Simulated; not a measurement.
# CaC2 (C2/m):H_i (+1), local modes and isotope shifts

Aim: the vibrational modes that H_i brings to CaC2 (C2/m) at charge +1. Model: a cell of 48 host atoms with 1 H put in, relaxed beforehand.

Method: plane-wave PAW DFT, PBEsol; finite-displacement force constants among the atoms nearest to a defect, the others at rest.

### Step 1. Set-up

The cell holds 49 atoms: 16 Ca, 32 C and 1 H. Its edges and angles: a = 12.181 Å, b = 9.385 Å, c = 12.181 Å, α = 99.2°, β = 143.9°, γ = 95.2°. It derives from CaC2 (space group C2/m). Nearest the centre at fractional (0.420, 0.736, 0.316): H49 at 0.85 Å, C44 at 1.10 Å, Ca4 at 1.81 Å, C38 at 2.28 Å, C22 at 2.50 Å, C18 at 2.63 Å, Ca2 at 2.98 Å, C39 at 2.99 Å. The cell carries charge +1.

The cell's shortest repeat is 7.6 Å.

### Step 2. Vibrational modes, charge +1

Forces under small displacements give the force constants. A mode that lives on the defect needs only the atoms around it, at up to six displacements each.

The 14 atoms nearest to the defect's light atom are displaced in turn, the others stay at rest.

The choice cuts a shell of neighbours at 3.48 Å, so modes on the outermost atoms depend on the cut, which can also split degenerate modes.

phon.qp1.n14/input.yaml

```yaml
crystal:
  lattice:
    - [-9.20572089, 3.77765578, 7.02506579]
    - [4.93589596, -3.77765578, 7.03119033]
    - [9.20572089, 3.77765578, -7.02506579]
  atoms:
    - { symbol: Ca, position: [0.12005398622, 0.03298055306, 0.39661037818] }
    - { symbol: Ca, position: [0.12464522121, 0.52169971936, 0.89581910246] }
    - { symbol: Ca, position: [0.37637996064, 0.27773409374, 0.89729543176] }
    - { symbol: Ca, position: [0.35829520607, 0.79554431438, 0.40623367946] }
    - { symbol: Ca, position: [0.62318276761, 0.03156955121, 0.89868850862] }
    - { symbol: Ca, position: [0.64040998344, 0.50432671313, 0.40684225603] }
    - { symbol: Ca, position: [0.8770093177, 0.27535880492, 0.39770313251] }
    - { symbol: Ca, position: [0.86992264907, 0.77714642652, 0.89276617001] }
    - { symbol: Ca, position: [0.12194204989, 0.2281230476, 0.09959510486] }
    - { symbol: Ca, position: [0.11666395488, 0.72239593627, 0.59691261759] }
    - { symbol: Ca, position: [0.36802281258, 0.47518480652, 0.59498096673] }
    - { symbol: Ca, position: [0.36811683267, 0.97404699929, 0.09367244919] }
    - { symbol: Ca, position: [0.62285368274, 0.22587286995, 0.60085234334] }
    - { symbol: Ca, position: [0.61742637326, 0.72357336584, 0.09179902903] }
    - { symbol: Ca, position: [0.86717642444, 0.4752665626, 0.09379190911] }
    - { symbol: Ca, position: [0.88165037384, 0.97648338302, 0.60779370492] }
    - { symbol: C, position: [0.03081136795, 0.07169784491, 0.53895777062] }
    - { symbol: C, position: [0.04319717703, 0.58058786492, 0.04874646106] }
    - { symbol: C, position: [0.28820207842, 0.32574225603, 0.04560111369] }
    - { symbol: C, position: [0.27240392354, 0.82645456229, 0.5380330589] }
    - { symbol: C, position: [0.53051150771, 0.07351438502, 0.03856007112] }
    - { symbol: C, position: [0.51301132213, 0.58191582377, 0.51560916813] }
    - { symbol: C, position: [0.79267416851, 0.31158442182, 0.54814674359] }
    - { symbol: C, position: [0.77887725943, 0.82592659819, 0.03550997749] }
    - { symbol: C, position: [0.21908306712, 0.18005493352, 0.96238410978] }
    - { symbol: C, position: [0.20850314038, 0.68076726215, 0.4592537438] }
    - { symbol: C, position: [0.47571687147, 0.43801422761, 0.46478162385] }
    - { symbol: C, position: [0.46267407891, 0.92774540138, 0.95660575141] }
    - { symbol: C, position: [0.71012040135, 0.16658184103, 0.45289909776] }
    - { symbol: C, position: [0.71315959422, 0.68049411957, 0.95296489755] }
    - { symbol: C, position: [0.96978458645, 0.43493865682, 0.96079342491] }
    - { symbol: C, position: [0.95635299499, 0.92577508715, 0.45313597867] }
    - { symbol: C, position: [0.02618871589, 0.25880670746, 0.22105824887] }
    - { symbol: C, position: [0.02783577598, 0.75230933852, 0.7257191091] }
    - { symbol: C, position: [0.27637932558, 0.00373344199, 0.22255240693] }
    - { symbol: C, position: [0.27643706001, 0.50454688652, 0.72211913419] }
    - { symbol: C, position: [0.5262289402, 0.25951732729, 0.72131275153] }
    - { symbol: C, position: [0.52088700293, 0.75356712833, 0.22194729338] }
    - { symbol: C, position: [0.77420281972, 0.00248318732, 0.72026407698] }
    - { symbol: C, position: [0.77195209657, 0.50578943343, 0.21651902834] }
    - { symbol: C, position: [0.22044981676, 0.49612124822, 0.77429289665] }
    - { symbol: C, position: [0.21642108577, 1.00273935861, 0.27122518005] }
    - { symbol: C, position: [0.46638512667, 0.24637591356, 0.7692396529] }
    - { symbol: C, position: [0.49603086106, 0.73139124179, 0.2997476722] }
    - { symbol: C, position: [0.7224426381, 0.49347599396, 0.27455870095] }
    - { symbol: C, position: [0.71177767127, 0.99740821579, 0.76625279565] }
    - { symbol: C, position: [0.96740917272, 0.24816528687, 0.27024486573] }
    - { symbol: C, position: [0.96478880553, 0.74026639722, 0.77051159669] }
    - { symbol: H, position: [0.50282631041, 0.6907757181, 0.38580225825] }
  host:
    repeats: [1, 1, 1]
    atoms:
      - { symbol: Ca, position: [0.12669103, 0.0263348, 0.39964377] }
      - { symbol: Ca, position: [0.12669103, 0.5263348, 0.89964377] }
      # ... 46 more atoms of the perfect host
total_charge: 1
basis:
  ecutwfc: 420
  xc_grid: 2
hamiltonian:
  xc: pbesol
kpoints:
  mp_grid: { grid: [1, 1, 1] }
scf:
  occupations: { method: fermi_dirac, width: 0.01 }
  max_iter: 100
output: {}
checkpoint:
  read: "../qp1.relax_smeared.run"
  write: "../phon.qp1.n14.run"
  compress: false
  write_wavefunctions: false
  write_every: 100000
phonons:
  supercell: [1, 1, 1]
  displaced_sites: [1, 3, 5, 7, 15, 17, 21, 26, 37, 38, 43, 45, 47, 48]
```

Launch:

```console
$ dft run input.yaml --threads 4 --pin off --max-ram 7536MiB --backend cpu --events-out ev --progress --plain --runs-dir out
```

Numbers of over 12 decimals in the logs are rounded to 6 here.

Output:

```text
[... repeated set-up lines and file paths are left out, and long positions are rounded to six places ...]
Engine: dft, x86_64-unknown-linux-gnu
Pseudopotentials: kind: paw
Pseudopotential: Ca, paw, valence charge 10, recommended cutoff 420 eV (normal), Ca.paw
Pseudopotential: C, paw, valence charge 4, recommended cutoff 420 eV (normal), C.paw
Pseudopotential: H, paw, valence charge 1, recommended cutoff 420 eV (normal), H.paw
Functional definition: PBEsol
  exchange = pbesol_x
  correlation = pbesol_c
Crystal: 49 atoms, lattice volume = 751.014 Å³
Basis set: ecut = 420 eV, 14701 PW (Γ), exchange–correlation on 180×128×180 points (8 copies of the dense FFT grid, shifted against one another)
Bands: 193, of which v1, the nominal top of the filled ones, is band 144 counted from 1 (143 counted from 0)
Symmetry: 1 space group operations
k-points: 1
Non-local potential: Ca, projectors of the file, l = 0: 3, l = 1: 2, l = 2: 2
Non-local potential: C, projectors of the file, l = 0: 2, l = 1: 2, l = 2: 1
Non-local potential: H, projectors of the file, l = 0: 2, l = 1: 1
PAW form: soft (Blöchl's): semilocal exchange-correlation on the pseudo side does not see the compensation charge
PAW frozen core: Ca, regenerated for the run's functional, and the local potential with it (the file was generated under x = pbe(κ = 0.804, μ = 0.219515), c = pbe(β = 0.066725))
PAW frozen core: C, regenerated for the run's functional, and the local potential with it (the file was generated under x = pbe(κ = 0.804, μ = 0.219515), c = pbe(β = 0.066725))
PAW one-centre angular grid: Ca, 110 points (default); XC on 64 Gauss nodes
PAW one-centre angular grid: C, 110 points (default); XC on 64 Gauss nodes
PAW one-centre angular grid: H, 110 points (default); XC on 64 Gauss nodes
Initial density: read from a saved state, or passed on in memory by an earlier SCF of this step, an earlier step, the calling program or the single point that the run made first
Stability of the state it starts from, as read at its close in the unpolarized treatment: not read negative (Ritz values of 1 − χ₀K, real part plus size of imaginary part, from 1.1 to 1.6, by its mixing steps under no symmetry)
Initial wavefunctions: those read from a saved state, or passed on in memory by an earlier step or the calling program
Functional: x = pbesol(κ = 0.804, μ = 0.123457), c = pbesol(β = 0.046)
iter 1 solved again at ethr=1.31e-11 eV; its pass at ethr=3.10e-3 eV (dr2=3.78e-8 eV) is discarded
SCF iter   1: F=—  HF=-36611.910687 eV  |F-HF|=—  |Δ(HF+E_count)|=         —  Δρ=2.14e-6  dr2=3.78e-8  ethr=1.31e-11  ⟨swp⟩=2.0  Hψ=538  notcnv=0
preconditioner: auto → Resta (q_TF=auto, 2.325 Å⁻¹)  ε∞=3.1  [insulator: Δε(μ)=2.939 eV  Ē_g=14.827 eV  σ=0.010 eV  W_gap=1.00  n_scr=164 (ndim 8)  ℏωp=21.7 eV  f_vac=0.000  D(μ)=0.00/eV (n_scr^D=0)  ε∞_Penn≈3.1]
SCF iter   2: F=—  HF=-36611.910687 eV  |F-HF|=—  |Δ(HF+E_count)|=   1.62e-9  Δρ=1.16e-6  dr2=1.11e-8  ethr=1.31e-11  ⟨swp⟩=2.0  Hψ=258  notcnv=0
SCF iter   3: F=—  HF=-36611.910687 eV  |F-HF|=—  |Δ(HF+E_count)|=   2.42e-9  Δρ=6.56e-7  dr2=4.03e-9  ethr=3.84e-12  ⟨swp⟩=2.0  Hψ=273  notcnv=0
SCF iter   4: F=—  HF=-36611.910687 eV  |F-HF|=—  |Δ(HF+E_count)|=   1.45e-9  Δρ=1.23e-7  dr2=1.53e-10  ethr=1.40e-12  ⟨swp⟩=2.0  Hψ=320  notcnv=0
SCF iter   5: F=-36611.910687 eV  HF=-36611.910687 eV  |F-HF|=2.18e-11  |Δ(HF+E_count)|=  5.82e-11  Δρ=5.76e-8  dr2=3.48e-11  ethr=1.00e-12  ⟨swp⟩=4.0  Hψ=546  notcnv=0
SCF 1 converged in 5 iterations: F = -36611.910687 eV  dr2 = 3.48e-11
[...]
SCF 2 converged in 10 iterations: F = -36611.910567 eV  dr2 = 6.54e-13
[...]
SCF 3 converged in 6 iterations: F = -36611.910567 eV  dr2 = 2.01e-12
[...]
SCF 4 converged in 8 iterations: F = -36611.910679 eV  dr2 = 5.14e-12
[...]
SCF 5 converged in 6 iterations: F = -36611.910676 eV  dr2 = 1.56e-12
[...]
SCF 9 converged in 6 iterations: F = -36611.910666 eV  dr2 = 2.44e-12
[...]
SCF 10 converged in 9 iterations: F = -36611.910668 eV  dr2 = 7.27e-13
[...]
SCF 11 converged in 6 iterations: F = -36611.910667 eV  dr2 = 2.26e-12
[...]
SCF 12 converged in 9 iterations: F = -36611.910673 eV  dr2 = 2.13e-12
[...]
SCF 13 converged in 6 iterations: F = -36611.910667 eV  dr2 = 2.52e-12
[...]
SCF 14 converged in 10 iterations: F = -36611.910659 eV  dr2 = 9.60e-13
[...]
SCF 81 converged in 6 iterations: F = -36611.910548 eV  dr2 = 1.44e-12
[...]
SCF 82 converged in 8 iterations: F = -36611.910673 eV  dr2 = 5.18e-12
[...]
SCF 83 converged in 6 iterations: F = -36611.910684 eV  dr2 = 1.31e-12
[...]
SCF 84 converged in 9 iterations: F = -36611.910567 eV  dr2 = 4.53e-12
[...]
SCF 85 converged in 6 iterations: F = -36611.910573 eV  dr2 = 1.49e-12
SCF converged after 5 iterations
Free energy (F): -36611.910687 eV
Harris-Foulkes:  -36611.910687 eV  (|F-HF|=2.18e-11)
Internal energy: -36611.910687 eV  (E = F + TS)
E sigma→0 (E₀):  -36611.910687 eV
Fermi energy:    5.942012 eV
--- Per-component energies (eV) ---
  E_band       = -2371.914017
  E_kinetic    = 7217.655230
  E_local      = -15253.874934  (includes V_loc(G=0)·N_el)
  E_nonlocal   = 1933.829339
  E_hartree    = 4778.237782
  E_xc         = -3674.192720
  E_vxc        = -4587.955000  (∫ρ·V_xc dr)
  E_paw        = -16427.580866  (= ΣΔE_a)
  E_vpaw       = -1238.043148  (= ΣTr[D̂ρ^β])
  E_aug_tail   = -0.001060  (compensation charges beyond the density's cutoff)
  E_ewald      = -15188.559383
  E_core_change = 2.575925  (= ΣΔE_core)
  E_smearing   = -0.000000  (= −TS)
  E_closure    = -0.000000  (closes the sum)
  E_deformation_potential = 14.485380  (in the stress; not in F)
  Σ components = -36611.910687   (vs F -36611.910687, Δ=0.00e0)
--- Forces (eV/Å), atoms counted from 1 ---
  atom   1  Ca    -0.00019624     0.00092618    -0.00124395
  atom   2  Ca     0.00037893     0.00008299     0.00129884
  [... 1 atom left out ...]
  atom   4  Ca    -0.00229119    -0.00153641    -0.00279129
  [... 1 atom left out ...]
  atom   6  Ca     0.00090135    -0.00038959    -0.00021398
  [... 11 atoms left out ...]
  atom  18  C     -0.00003270     0.00054613    -0.00057504
  [... 3 atoms left out ...]
  atom  22  C     -0.00034100     0.00176570    -0.00249973
  [... 12 atoms left out ...]
  atom  35  C      0.00076225    -0.00003150     0.00021538
  [... 2 atoms left out ...]
  atom  38  C     -0.00287828    -0.00066198     0.00100297
  atom  39  C      0.00127284    -0.00041533    -0.00020239
  [... 4 atoms left out ...]
  atom  44  C      0.00001219    -0.00404058     0.00581927
  [... 4 atoms left out ...]
  atom  49  H      0.00289281     0.00364714    -0.00773922
  max |Σ_I F_I| component: 1.64e-6 eV/Å
--- Band table (eV) ---
  k-point 0: bands = ["-33.7987", "-33.6665", "-33.6155", "-33.6123", [... 185 left out ...] "11.5017", "11.5426", "11.5580", "11.5875"]
--- Phonons: 84 displaced members + reference (amplitude 0.0025 Å, Σ member SCF iterations 638) ---
  symmetry images taken by strict's conditions (phonons.symmetry_images: auto; settled by no image being taken that strict refuses)
  force constants formed among 14 of 49 sites (Ca 1, Ca 3, Ca 5, Ca 7, Ca 15, C 17, C 21, C 26, C 37, C 38, C 43, C 45, C 47, H 48); the other 35 at rest. The modes move the named sites alone.
  the frequencies, the zero-point energy and the sums are of the block with the acoustic sum rule laid on its rows. Row sums over every site: 8.4e-4 eV/Å² at the most
  transpose residual: 3.9e-4 eV/Å²
  largest component of a force at the reference: 7.7e-3 eV/Å on a named site, 2.1e-3 eV/Å on a site at rest
  frequencies among the named sites at Γ of the cell (cm⁻¹): 109.67 122.28 147.59 151.61 156.60 168.25 174.09 175.31 190.48 192.72 196.27 199.51 203.33 205.34 215.55 219.77 225.56 230.69 239.07 242.68 248.15 251.96 253.09 259.32 262.66 275.53 281.32 287.76 [...]
  unstable modes among the named sites: 0
  frequencies as built, with no sum rule (cm⁻¹): 109.67 122.32 147.60 151.61 156.60 168.25 174.09 175.31 190.47 192.72 196.27 199.51 203.33 205.33 215.55 219.77 225.55 230.69 239.07 242.68 248.15 251.96 253.09 259.32 262.66 275.54 281.32 287.76 289.82 293.36 [...]
  zero-point energy: 1.275874 eV/cell   skipped modes (ω ≤ 0): 0
  not written: the harmonic force-constant file, the file of eigenvectors (these modes' are written with the force constants), the density of states and the dispersion, which are of every site
```

Elapsed: 2.2 min, on 4 threads of Intel Xeon 6975P-C (Granite Rapids), shared host; peak memory 1.1 GiB; 8.2 min of CPU time.

In the SCF lines HF is the Harris–Foulkes energy and dr2 the Hartree energy of the density residual, in eV; the loop may stop once dr2 is under the threshold and the program's other checks hold. Hψ counts applications of the Hamiltonian.

Frequencies (cm⁻¹): 110, 122, 148, 152, 157, 168, 174, 175, 190, 193, 196, 200, 203, 205, 216, 220, 226, 231, 239, 243, 248, 252, 253, 259, 263, 276, 281, 288, 290, 293, 298, 303, 307, 327, 684, 1174, 1340, 1347, 1839, 1873, 1875, 2745.

The highest modes, neighbours within 0.3 cm⁻¹ together, with the atoms that hold the largest share of the mass-weighted motion:

| mode (cm⁻¹) | modes | mostly on | share |
| --- | --- | --- | --- |
| 2745 | 1 | H49 | 0.80 |
| 1875 | 1 | 2 C atoms | 0.98 |
| 1873 | 1 | 2 C atoms | 0.98 |
| 1839 | 1 | 2 C atoms | 0.84 |
| 1347 | 1 | C48 | 1.00 |
| 1340 | 1 | C18 | 1.00 |
| 1174 | 1 | H49 | 0.95 |
| 684 | 1 | H49 | 0.76 |
| 327 | 1 | 3 C atoms | 0.80 |
| 307 | 1 | 6 C atoms | 0.86 |
| 303 | 1 | 6 C atoms | 0.84 |
| 298 | 1 | 6 C atoms | 0.82 |

Displacements in the mode at 2745 cm⁻¹, the longest set to 1:

| atom | x | y | z |
| --- | --- | --- | --- |
| H49 | -0.54 | -0.40 | 0.74 |
| C44 | 0.08 | 0.05 | -0.10 |
| C38 | -0.03 | -0.01 | 0.03 |

The same force constants with one atom's mass changed (harmonic; one of equivalent atoms and modes; a selection: the three modes with most weight on each atom were tried, and rows pass where the shift fits the atom's share). 0.113 u is the muon, whose zero-point motion makes the harmonic value poor.

| atom | mass (u) | new mass (u) | mode (cm⁻¹) | with the new mass (cm⁻¹) | old over new |
| --- | --- | --- | --- | --- | --- |
| C22 | 12.011 | 13.003 | 1875 | 1839 | 1.020 |
| C44 | 12.011 | 13.003 | 1839 | 1814 | 1.014 |
| C44 | 12.011 | 13.003 | 328 | 324 | 1.011 |
| C22 | 12.011 | 13.003 | 328 | 322 | 1.017 |
| C22 | 12.011 | 13.003 | 293 | 291 | 1.009 |
| C44 | 12.011 | 13.003 | 122 | 121 | 1.014 |
| C44 | 12.011 | 14.003 | 1839 | 1791 | 1.026 |
| C44 | 12.011 | 14.003 | 328 | 322 | 1.018 |
| C22 | 12.011 | 14.003 | 328 | 318 | 1.029 |
| C22 | 12.011 | 14.003 | 293 | 287 | 1.022 |
| C44 | 12.011 | 14.003 | 122 | 119 | 1.029 |
| H49 | 1.008 | 0.113 | 1174 | 3444 | 0.341 |
| H49 | 1.008 | 2.014 | 2745 | 2227 | 1.233 |
| H49 | 1.008 | 2.014 | 1174 | 850 | 1.380 |
| H49 | 1.008 | 2.014 | 684 | 541 | 1.264 |
| H49 | 1.008 | 3.016 | 1174 | 712 | 1.648 |
| H49 | 1.008 | 3.016 | 684 | 487 | 1.404 |

### Step 3. Fewer atoms displaced

How many atoms must move for the mode to settle, and what does each cost?

The input phon.qp1.n1/input.yaml has the atoms of phon.qp1.n14/input.yaml; these sections differ:

```yaml
checkpoint:
  read: "../qp1.relax_smeared.run"
  write: "../phon.qp1.n1.run"
  compress: false
  write_wavefunctions: false
  write_every: 100000
phonons:
  supercell: [1, 1, 1]
  displaced_sites: [48]
```

Output:

```text
[...]
Crystal: 49 atoms, lattice volume = 751.014 Å³
Basis set: ecut = 420 eV, 14701 PW (Γ), exchange–correlation on 180×128×180 points (8 copies of the dense FFT grid, shifted against one another)
Bands: 193, of which v1, the nominal top of the filled ones, is band 144 counted from 1 (143 counted from 0)
[... 1 set-up line as in the run before ...]
k-points: 1
[...]
--- Band table (eV) ---
[...]
force constants formed among 1 of 49 sites (H 48); the other 48 at rest. The modes move the named sites alone.
[...]
transpose residual: 1.5e-4 eV/Å²
[...]
frequencies among the named sites at Γ of the cell (cm⁻¹): 602.80 1151.11 2556.31
  unstable modes among the named sites: 0
  frequencies as built, with no sum rule (cm⁻¹): 602.85 1151.11 2556.30
  zero-point energy: 0.267200 eV/cell   skipped modes (ω ≤ 0): 0
[...]
[key lines of the parts left out:]
SCF converged after 5 iterations
Free energy (F): -36611.910687 eV
Fermi energy:    5.942012 eV
```

Run time: 13 s. Hardware: 4 threads; peak memory 0.98 GiB.

The three highest modes against the number of displaced atoms:

| atoms | modes (cm⁻¹) | time |
| --- | --- | --- |
| 1 | 2556, 1151, 603 | 13 s |
| 2 | 2722, 1302, 1154 | 23 s |
| 4 | 2722, 1338, 1303 | 45 s |
| 8 | 2745, 1875, 1839 | 82 s |
| 14 | 2745, 1875, 1873 | 2.2 min |

### Step 4. Summary of results

```
atoms displaced      : 14
highest modes        : 2745, 1875, 1873, 1839 cm⁻¹
highest mode lies on : H49, share 0.80
```

The highest mode among the displaced atoms lies at 2745 cm⁻¹, with a share of 0.80 on H49. More than 3 % above the host's highest zone-centre mode (1886 cm⁻¹, from a linear-response run of the host's unit cell, which may be at another functional or a lower cutoff, so it is good to some per cent) lie 2745 cm⁻¹ (H49). A mode above the host's spectrum can't spread into the crystal, and holding atoms can only lower the highest mode, so that one is local unless the host has higher modes off the zone centre. In the relaxed cell the nearest neighbours of H49 are C44 at 1.12 Å, C22 at 1.94 Å and Ca4 at 2.25 Å. Deuterium moves the 2745 cm⁻¹ mode to 2227 cm⁻¹, a ratio of 1.233 against √2 = 1.414 for a hydrogen on a fixed wall. These values are harmonic: anharmonicity lowers a free stretch of hydrogen by some per cent, and for hydrogen in a short hydrogen bond or a bridge it is much larger. The highest mode is within 1 % of its last value from 2 atoms on, at 23 s against 2.2 min. Limits: harmonic modes at zero temperature, the far atoms held, one cell of 49 atoms sampled at the zone centre, and PBEsol's own bond lengths, which move frequencies by a few per cent.

[Logs are printed without paths, hosts, clocks, repeated set-up lines and the standing remarks that a program may print on its own settings, such as how far it seeks lower states.]

[Hosts, paths, dates, database ids (printed as entryN), source tags and the programs' standing remarks are cut or masked in the printed files.]

[For some hosts the program warned that the k-mesh of the response run may be too coarse for force constants and the static dielectric constant; such warnings are not shown here.]
